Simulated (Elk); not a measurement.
# TiS2: optical spectrum from first principles

Aim: the dielectric function of TiS2, and the optical constants that follow from it. The cell comes from an older database entry, whose edges can differ from later determinations, mostly by under a per cent.

Main program and level: Elk 11.2.3 (patched build); DFT, LDA, all-electron APW+lo, Dirac cores, scalar-relativistic bands, independent-particle optical response without local fields.

The database entry behind the starting cell is an old determination (1949), so it need not match the best structure at ambient conditions.

## (1) The starting structure

It takes space group P-3m1 (No. 164, trigonal). The conventional cell has a = 3.412 Å, b = 3.412 Å, c = 5.695 Å, α = 90.00°, β = 90.00°, γ = 120.00°. Nearest to Ti lie 6 S at 2.43 Å. Nearest to S lie 3 Ti at 2.43 Å. Farther neighbours and most contacts between anions are not listed.

## (2) Ground state

First the ground state: is it a metal or has it a gap?

This step: DFT, LDA, all-electron APW+lo, Dirac cores, scalar-relativistic bands, ground state (Elk 11.2.3 (patched build)).

Contents of elk.in:

```
tasks
  0
  120

xctype
  3

nempty
  9

lorbcnd
  .true.

rgkmax
  7.0

swidth
  0.0018375

maxscl
  100

epsengy
  1e-05

sppath
  './'

avec
  6.447745537210 0.000000000000 0.000000000000
  -3.223872768605 5.583911432361 0.000000000000
  0.000000000000 0.000000000000 10.761990279744

atoms
  2
  'Ti.in'
  1
  0.000000000000 0.000000000000 0.000000000000   0.000 0.000 0.000
  'S.in'
  2
  0.666666666667 0.333333333333 0.750000000000   0.000 0.000 0.000
  0.333333333333 0.666666666667 0.250000000000   0.000 0.000 0.000

ngridk
  9 9 5
```

On the command line:

```
> OMP_NUM_THREADS=4 elk
```

Numbers of over 12 decimals in the logs are rounded to 6 here.

What it wrote:

```text
┌─────────────────────────┐
│ Elk code version 11.2.3 │
└─────────────────────────┘

All units are atomic (Hartree, Bohr, etc.)

┌─────────────────────────────────────────────────┐
│ Ground-state run starting from atomic densities │
└─────────────────────────────────────────────────┘

Lattice vectors :
   6.447745537       0.000000000       0.000000000
  -3.223872769       5.583911432       0.000000000
   0.000000000       0.000000000       10.76199028

Reciprocal lattice vectors :
  0.9744778653      0.5626150579      -0.000000000
   0.000000000       1.125230116       0.000000000
   0.000000000      -0.000000000      0.5838311636

Unit cell volume      :    387.4708239
Brillouin zone volume :   0.6401777841

Muffin-tin inner radius fraction :   0.1000000000E-01

Nuclei treated as point charges

Species : 1 (Ti)
 parameters loaded from : Ti.in
 name : titanium
 nuclear charge    :   -22.00000000
 electronic charge :    22.00000000
 atomic mass :    87256.20317
 muffin-tin radius :    2.370314013
 number of radial points in muffin-tin :    497
 inner part over the whole radius :   0.9713655827E-02
 number on inner part of muffin-tin    :    349
 approximate nuclear radius :   0.6805665174E-04
 number of mesh points to nuclear radius :    163
 atomic positions (lattice), magnetic fields (Cartesian) :
  1 :   0.00000000  0.00000000  0.00000000    0.00000000  0.00000000  0.00000000

Species : 2 (S)
 parameters loaded from : S.in
 name : sulphur
 nuclear charge    :   -16.00000000
 electronic charge :    16.00000000
 atomic mass :    58450.91931
 muffin-tin radius :    2.172787845
 number of radial points in muffin-tin :    397
 inner part over the whole radius :   0.9738016576E-02
 number on inner part of muffin-tin    :    277
 approximate nuclear radius :   0.6195814986E-04
 number of mesh points to nuclear radius :    126
 atomic positions (lattice), magnetic fields (Cartesian) :
  1 :  -0.33333333  0.33333333 -0.25000000    0.00000000  0.00000000  0.00000000
  2 :   0.33333333 -0.33333333  0.25000000    0.00000000  0.00000000  0.00000000

Total number of atoms per unit cell :    3
Total muffin-tin volume :    141.7186620
 ratio of muffin-tin to unit cell volume :   0.3657531180

Spin treatment :
 spin-unpolarised

Number of Bravais lattice symmetries :   24
Number of crystal symmetries         :   12
Crystal has inversion symmetry
Real symmetric eigensolver will be used

k-point grid :      9     9     5
k-point offset :    0.000000000       0.000000000       0.000000000
k-point set is reduced with full crystal symmetry group
Total number of k-points :       50

Muffin-tin radius times maximum |G+k| :    7.000000000
 using average radius
Maximum |G+k| for APW functions       :    3.126912580
Maximum (1/2)|G+k|²                   :    4.888791142
Maximum |G| for potential and density :    12.00000000
Constant for pseudocharge density :    7
 order of it for each species :   14  14
 order of it for pair densities of each species (exact exchange by exxq0 0: 14) :   11   9
Radial integration step length :    1

G-vector grid sizes :     25    25    42
Number of G-vectors :    11333

Maximum angular momentum used for
 APW functions            :    8
 outer part of muffin-tin :    6
 inner part of muffin-tin :    2

Total nuclear charge    :   -54.00000000
Total core charge       :    30.00000000
Total valence charge    :    24.00000000
Total excess charge     :    0.000000000
Total electronic charge :    54.00000000

Effective Wigner radius, rₛ :    1.196517015

Number of empty states         :     27
Total number of valence states :     40
Total number of core states    :     30

Conduction state local-orbitals added automatically
Third-order local-orbitals added for an l without core states : F
Total number of local-orbitals :    170

Exchange-correlation functional :      3     0     0
 Perdew-Wang/Ceperley-Alder, Phys. Rev. B 45, 13244 (1992)
 gradient requirement :    0
 local density approximation (LDA)

Smearing type :    3
 Fermi-Dirac
Smearing width :   0.1837500000E-02
Effective electronic temperature (K) :    580.2366081

Mixing type :    3
 Broyden mixing, J. Phys. A: Math. Gen. 17, L317 (1984)

Kohn-Sham potential initialised from atomic data

┌──────────────────────────────┐
│ Self-consistent loop started │
└──────────────────────────────┘

┌─────────────────┐
│ Loop number : 1 │
└─────────────────┘

Energies :
 Fermi                       :     0.80526922158547E-01
 sum of occupied eigenvalues :     -949.54293643963
 electron kinetic            :      1656.7300086787
 core electron kinetic       :      1561.8773601555
 Coulomb                     :     -3216.2875102685
 Coulomb potential           :     -2486.2931387194
 nuclear-nuclear             :     -252.05079766585
 electron-nuclear            :     -3448.6623080531
 Hartree                     :      484.42559545051
 Madelung                    :     -1973.1409409088
 xc potential                :     -119.97980639891
 exchange                    :     -84.748613767657
 correlation                 :     -4.294812
 electron entropic           :    -0.98549463836011E-06
 total energy                :     -1648.6009288311

Density of states at Fermi energy :   0.3342096849E-01
 (states/Hartree/unit cell)

Estimated indirect band gap :   0.2601703268E-01
 from k-point 1 to k-point 37
Estimated direct band gap   :   0.4995409247E-01
 at k-point 1

Charges :
 core                        :    30.00000000
 valence                     :    24.00000000
 interstitial                :    4.783110917
 muffin-tins (core leakage)
  species : 1 (Ti)
   atom 1                    :    19.88028456     ( -0.3524987140E-05)
  species : 2 (S)
   atom 1                    :    14.66830226     (  0.7882387661E-04)
   atom 2                    :    14.66830226     (  0.7882387661E-04)
 total in muffin-tins        :    49.21688908
 total calculated charge     :    53.99896589
 total charge                :    54.00000000
 error                       :   0.1034109008E-02

┌─────────────────┐
│ Loop number : 2 │
└─────────────────┘

Energies :
 Fermi                       :     0.81247401451809E-01
 sum of occupied eigenvalues :     -949.51877661219
 electron kinetic            :      1656.4831354823
 core electron kinetic       :      1561.7080508023
 Coulomb                     :     -3216.3249799761
 Coulomb potential           :     -2486.2183167403
 nuclear-nuclear             :     -252.05079766585
 electron-nuclear            :     -3448.8135346566
 Hartree                     :      484.53935234638
 Madelung                    :     -1973.2158216059
 xc potential                :     -119.78359535418
 exchange                    :     -84.751896081864
 correlation                 :     -4.294914
 electron entropic           :    -0.13495816306252E-05
 total energy                :     -1648.8886563309

Density of states at Fermi energy :   0.4773246970E-01
 (states/Hartree/unit cell)

Estimated indirect band gap :   0.2468333511E-01
 from k-point 1 to k-point 37
Estimated direct band gap   :   0.4826414395E-01
 at k-point 1

Charges :
 core                        :    30.00000000
 valence                     :    24.00000000
 interstitial                :    4.783511054
 muffin-tins (core leakage)
  species : 1 (Ti)
   atom 1                    :    19.89763169     ( -0.3524989090E-05)
  species : 2 (S)
   atom 1                    :    14.65942863     (  0.7886340407E-04)
   atom 2                    :    14.65942863     (  0.7886340407E-04)
 total in muffin-tins        :    49.21648895
 total calculated charge     :    53.99896798
 total charge                :    54.00000000
 error                       :   0.1032024855E-02

RMS change in Kohn-Sham potential (target) :   0.1726650205     (  0.1000000000E-05)
Absolute change in total energy (target)   :   0.2877274998     (  0.1000000000E-04)

[... 15 loops left out ...]

┌──────────────────┐
│ Loop number : 18 │
└──────────────────┘

Energies :
 Fermi                       :     0.182931
 sum of occupied eigenvalues :     -944.46546474822
 electron kinetic            :      1658.3616831567
 core electron kinetic       :      1561.9079518982
 Coulomb                     :     -3217.3779523500
 Coulomb potential           :     -2484.9480307678
 nuclear-nuclear             :     -252.05079766585
 electron-nuclear            :     -3452.2399150369
 Hartree                     :      486.91276035269
 Madelung                    :     -1974.9039369661
 xc potential                :     -117.87911713715
 exchange                    :     -84.846868079893
 correlation                 :     -4.297432
 electron entropic           :    -0.22299318291147E-03
 total energy                :     -1648.1607921944

Density of states at Fermi energy :    20.58472832
 (states/Hartree/unit cell)

Estimated indirect band gap :   0.1143509192E-02
 from k-point 2 to k-point 1
Estimated direct band gap   :   0.1795451154E-01
 at k-point 32

Charges :
 core                        :    30.00000000
 valence                     :    24.00000000
 interstitial                :    4.818268560
 muffin-tins (core leakage)
  species : 1 (Ti)
   atom 1                    :    20.31182083     ( -0.3525024995E-05)
  species : 2 (S)
   atom 1                    :    14.43495530     (  0.7797261033E-04)
   atom 2                    :    14.43495530     (  0.7797261033E-04)
 total in muffin-tins        :    49.18173144
 total calculated charge     :    53.99907778
 total charge                :    54.00000000
 error                       :   0.9222216437E-03

RMS change in Kohn-Sham potential (target) :   0.1286943256E-07 (  0.1000000000E-05)
Absolute change in total energy (target)   :   0.3040708407E-05 (  0.1000000000E-04)

Convergence targets achieved

┌──────────────────┐
│ Loop number : 19 │
└──────────────────┘

Energies :
 Fermi                       :     0.182931
 sum of occupied eigenvalues :     -944.46546512464
 electron kinetic            :      1658.3616825397
 core electron kinetic       :      1561.9079515605
 Coulomb                     :     -3217.3779520822
 Coulomb potential           :     -2484.9480308660
 nuclear-nuclear             :     -252.05079766585
 electron-nuclear            :     -3452.2399144045
 Hartree                     :      486.91275998815
 Madelung                    :     -1974.9039366493
 xc potential                :     -117.87911679833
 exchange                    :     -84.846868064652
 correlation                 :     -4.297432
 electron entropic           :    -0.22299317313552E-03
 total energy                :     -1648.1607925280

Density of states at Fermi energy :    20.58472742
 (states/Hartree/unit cell)

Estimated indirect band gap :   0.1143509259E-02
 from k-point 2 to k-point 1
Estimated direct band gap   :   0.1795451302E-01
 at k-point 32

Charges :
 core                        :    30.00000000
 valence                     :    24.00000000
 interstitial                :    4.818268561
 muffin-tins (core leakage)
  species : 1 (Ti)
   atom 1                    :    20.31182080     ( -0.3525024724E-05)
  species : 2 (S)
   atom 1                    :    14.43495532     (  0.7797261122E-04)
   atom 2                    :    14.43495532     (  0.7797261122E-04)
 total in muffin-tins        :    49.18173144
 total calculated charge     :    53.99907778
 total charge                :    54.00000000
 error                       :   0.9222216237E-03

┌──────────────────────────────┐
│ Self-consistent loop stopped │
└──────────────────────────────┘

Wrote STATE.OUT
```

Wall time 12 s (4 threads of Arm Neoverse V2, shared host); peak memory 0.09 GiB; 42 s of CPU time.

This step gave:

| Property | Result |
| --- | --- |
| total energy | -1648 Ha |
| Fermi energy | 4.978 eV |
| DOS at the Fermi level | 0.7565 states/eV/cell |

There are states at the Fermi level within the smearing, so the occupations stay smeared and the carriers get a Drude term.

## (3) Independent particles

With the density converged, the vertical transitions are summed over the zone.

This step: DFT, LDA, all-electron APW+lo, Dirac cores, scalar-relativistic bands, independent-particle optical response without local fields (Elk 11.2.3 (patched build)).

elk.in, as its differences from that of step 2:

```diff
@@ -1,4 +1,10 @@
 tasks
-  0
-  120
+  121
+
+optcomp
+  1 1
+  3 3
+
+intraband
+  .true.
 
@@ -17,9 +23,7 @@
 swidth
-  0.0018375
+  0.0055124
 
-maxscl
-  100
-
-epsengy
-  1e-05
+wplot
+  400 100 0
+  0.0 0.58799
```

On the command line:

```
> OMP_NUM_THREADS=4 elk
```

What it wrote:

```text
┌─────────────────────────────────┐
│ Elk code version 11.2.3 started │
└─────────────────────────────────┘

┌────────────────────┐
│ Current task : 121 │
└────────────────────┘
Info(checkmt): changed muffin-tin radius of species 1 (Ti) from   2.4000 to   2.3703
Info(checkmt): changed muffin-tin radius of species 2 (S) from   2.2000 to   2.1728

Info(dielectric):
 dielectric tensor written to EPSILON_ij.OUT
 optical conductivity written to SIGMA_ij.OUT
 plasma frequency written to PLASMA_ij.OUT
 for components
  i = 1, j = 1
  i = 3, j = 3

┌──────────────────┐
│ Elk code stopped │
└──────────────────┘
```

Run time: 1 s. Hardware: 4 threads; peak memory 0.03 GiB; 3.9 s of CPU time.

Read-outs, printed or worked out from the files:

- Drude plasma energy, first axis: 1.636 eV

The Im ε has structure finer than the step of the table below, so its rows give means over 0.5 eV, whole bins alone (the curve runs from 0.32 to 16.0 eV). Peaks (eV: height): E ∥ x 0.44: 24.9, 1.28: 29.4, 4.36: 11.9; E ∥ z 1.12: 10.1, 1.72: 9.03, 3.92: 10.9, 8.88: 5.81.

Sum at mesh points, not converged in k. The Im ε by photon energy; means over each step:

```csv
photon energy (eV),E ∥ x,E ∥ z
1.0,18.5,8.88
1.5,27.1,7.86
2.0,13.0,5.71
2.5,8.52,4.82
3.0,8.52,4.91
3.5,9.88,7.64
4.0,10.3,10.6
4.5,10.5,9.91
5.0,8.13,9.09
5.5,5.66,6.65
6.0,4.73,5.44
6.5,3.19,4.61
7.0,1.97,3.56
7.5,1.76,3.02
8.0,2.46,3.74
8.5,2.90,4.73
9.0,4.05,5.24
9.5,4.70,4.96
10.0,4.09,4.24
10.5,4.18,3.18
11.0,3.44,3.63
11.5,3.11,3.67
12.0,2.90,3.11
12.5,2.63,2.84
13.0,2.38,2.27
13.5,2.35,2.09
14.0,1.68,1.63
14.5,1.39,1.21
15.0,1.04,0.944
15.5,0.777,0.658
```

Values under 1 per cm are given as 1; sum at mesh points, not converged in k. Absorption coefficient against photon energy:

```csv
photon energy (eV),E ∥ x (1/cm),E ∥ z (1/cm)
1.00,1.6e5,1.2e5
2.00,5.7e5,2.1e5
3.00,4.7e5,2.4e5
4.00,8.3e5,7.2e5
5.00,1.2e6,1.1e6
6.00,1.1e6,1.0e6
7.00,8.5e5,9.2e5
8.00,6.5e5,9.8e5
9.00,1.0e6,1.5e6
10.00,1.4e6,1.6e6
11.00,1.6e6,1.5e6
12.00,1.7e6,1.8e6
13.00,1.8e6,1.8e6
14.00,1.9e6,1.9e6
15.00,1.8e6,1.8e6
```

Sum at mesh points, not converged in k. The reflectivity at normal incidence by photon energy; read off at these points:

```csv
photon energy (eV),E ∥ x (%),E ∥ z (%)
0.50,51.1,32.6
1.00,50.8,37.3
1.50,54.8,31.6
1.80,59.1,33.5
2.00,52.1,24.5
2.50,33.6,27.9
3.00,32.1,27.0
3.50,35.9,33.1
4.00,39.2,37.4
4.50,45.2,37.7
5.00,45.6,40.1
5.08,46.2,40.4
5.16,46.2,40.0
5.50,42.4,34.8
6.00,41.0,32.4
6.50,42.5,31.3
7.00,31.8,25.1
7.50,11.5,17.7
8.00,12.9,22.3
8.50,14.9,23.7
9.00,20.8,31.1
9.50,27.3,30.1
10.00,27.2,32.6
10.50,32.5,28.5
10.64,34.0,27.2
11.00,29.6,26.0
11.50,28.8,34.2
12.00,33.7,35.5
12.50,34.6,38.8
13.00,33.7,38.6
13.50,37.2,40.2
14.00,46.2,47.3
14.50,43.3,47.9
15.00,51.9,51.0
15.40,51.8,55.0
15.50,49.7,54.0
```

Sum at mesh points, not converged in k. The loss function −Im 1/ε at q → 0 by energy loss; read off at these points:

```csv
energy loss (eV),E ∥ x,E ∥ z
0.50,0.0319,0.0230
1.00,0.0160,0.0395
1.50,0.0343,0.0543
2.00,0.0802,0.105
2.50,0.0963,0.0563
3.00,0.0981,0.0545
3.50,0.0862,0.0497
4.00,0.0988,0.0714
4.50,0.0923,0.0940
5.00,0.110,0.103
5.50,0.162,0.157
6.00,0.179,0.190
6.50,0.232,0.222
7.00,0.445,0.292
7.24,0.616,0.305
7.50,0.486,0.292
8.00,0.291,0.226
8.50,0.268,0.175
9.00,0.198,0.189
9.50,0.196,0.196
10.00,0.250,0.222
10.50,0.227,0.309
11.00,0.284,0.277
11.50,0.319,0.259
12.00,0.307,0.286
12.50,0.325,0.278
13.00,0.361,0.332
13.12,0.367,0.333
13.50,0.334,0.336
14.00,0.334,0.322
14.50,0.402,0.389
15.00,0.382,0.408
15.50,0.530,0.505
```

At chosen wavelengths:

```csv
wavelength (nm),n x,k x,R (%) x,1/α x,n z,k z,R (%) z,1/α z
1550,4.67,1.077,43.9,115 nm,3.95,0.925,37.7,133 nm
532,2.33,1.667,32.8,25 nm,2.88,0.711,25.9,60 nm
450,2.56,1.763,35.1,20 nm,2.85,0.877,26.9,41 nm
405,2.66,1.535,32.4,21 nm,2.99,0.778,27.7,41 nm
365,2.73,1.745,35.6,17 nm,3.24,1.031,32.0,28 nm
308,2.39,2.021,38.6,12 nm,3.00,1.774,37.3,14 nm
248,1.83,2.334,45.6,8.5 nm,2.29,2.112,40.1,9.3 nm
```

A polished face would reflect 32 % of daylight and look faintly pink-red (CIE x = 0.331, y = 0.325 under D65).

## (4) Results

```yaml
drude_plasma_energy_first_axis: 1.64 eV
```

**Reading.** At this level (LDA, independent particles) TiS2 is a metal with a Drude plasma energy of 1.6 eV along x and 1.1 eV along z. The mesh is too coarse to trust the carriers' weight, the reflectivity or the colour to better than tens of per cent. Along x the bare Drude plasma energy is 1.6 eV; Re ε first rises through zero at 0.22 eV, far lower, because interband transitions screen the carriers. Im ε is 32 there, so the loss peak at that energy is weak. A polished face would reflect 32 % of daylight and look faintly pink-red (CIE x = 0.331, y = 0.325 under D65). The carriers' damping of 0.15 eV is typed, not computed; at 0.8 eV the carriers give 8 % of Im ε along the first axis; the rest comes from the sum over bands, which at low energy also holds close bands and the noise of the mesh. The run has no spin polarisation; magnetic order or correlation, untested here, could change the spectrum. The sum runs over mesh points 0.24 Å⁻¹ apart with no interpolation, so peaks are partly noise of the mesh, and the Drude plasma energy, a sum over the Fermi surface, isn't converged.

[Machine, clock and banner lines and Python warnings are left out of the logs.]

[Logs are printed without paths, hosts, clocks, repeated set-up lines and the standing remarks that a program may print on its own settings, such as how far it seeks lower states.]

[Hosts, paths, dates, database ids (printed as entryN), source tags and the programs' standing remarks are cut or masked in the printed files.]
